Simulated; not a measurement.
## IrO2 (P4_2/mnm): energy less the reference against strain, fitted and tested on a withheld row

System: IrO2 (P4_2/mnm), 4 O and 2 Ir in the cell. From the study “IrO2 (P4_2/mnm): modes against biaxial strain in the (001) plane, that of a and b”.

Method: DFT PBEsol, scalar-relativistic, plane waves, PAW; PAW set soft_1. Settings shared by all rows: cutoff 420 eV, 8×8×12 k-mesh. Spin-orbit coupling is left out, which can matter for the heavy elements here. The PAW files were made for PBE; the program adapts parts of them to the functional of the run, but their partial waves stay those of PBE, an approximation that was not tested in this session. Only the zone centre was solved, so an instability at another wavevector cannot show here.

Stress is positive in compression; energies are extrapolated to zero smearing, and E0 is that at rest; the edges not held and the atoms are relaxed in each cell; all runs use 8×8×12 k points and Methfessel-Paxton smearing of 0.2 eV.

Computed values, one withheld:

```csv
strain (%),energy less the reference (meV/atom)
-4,?
-3,30.62
-2,13.21
-1,3.19
0,0.00
1,3.02
2,11.76
3,25.72
4,44.48
```

Q: Choose a law, fit it, and give the withheld energy less the reference (strain = -4 %).

**Law.** Counted from rest, the energy starts with the square of the strain, and a cubic term holds the first anharmonic part. In symbols, E = c2 x² + c3 x³, x in %, with energy less the reference in meV/atom.

**Fit.** Least squares on 7 rows gives c2 = 3.1322 and c3 = -0.0888.

```csv
strain (%),computed,fit,computed − fit
-3,30.62,30.587,0.033
-2,13.21,13.239,-0.029
-1,3.19,3.221,-0.031
1,3.02,3.043,-0.023
2,11.76,11.818,-0.058
3,25.72,25.792,-0.072
4,44.48,44.432,0.048
```

The cubic term is negative, so stretching costs less than compression of the same size.

**Prediction.** At strain = -4 % the law predicts 55.798 meV/atom. The computed value is 56.14 meV/atom, 0.342 above the prediction. The row lies beyond the fitted rows, so this is an extrapolation. The miss is 7.5 times the rms residual of the fit, 0.045.

Measured cost of this study's runs, whether or not they are used above (PBEsol, IrO2, 6 atoms, k-mesh 8×8×12, cutoff 420 eV), all on 4 threads of Arm Neoverse N1, shared host:

| run | runs | wall time |
| --- | --- | --- |
| cell relaxation | 10 | 18 to 48 s each |
| DFPT phonons | 9 | 2 to 2.2 min each |

[Logs are printed without paths, hosts, clocks, repeated set-up lines and the standing remarks that a program may print on its own settings, such as how far it seeks lower states.]

[Hosts, paths, dates, database ids (printed as entryN), source tags and the programs' standing remarks are cut or masked in the printed files.]
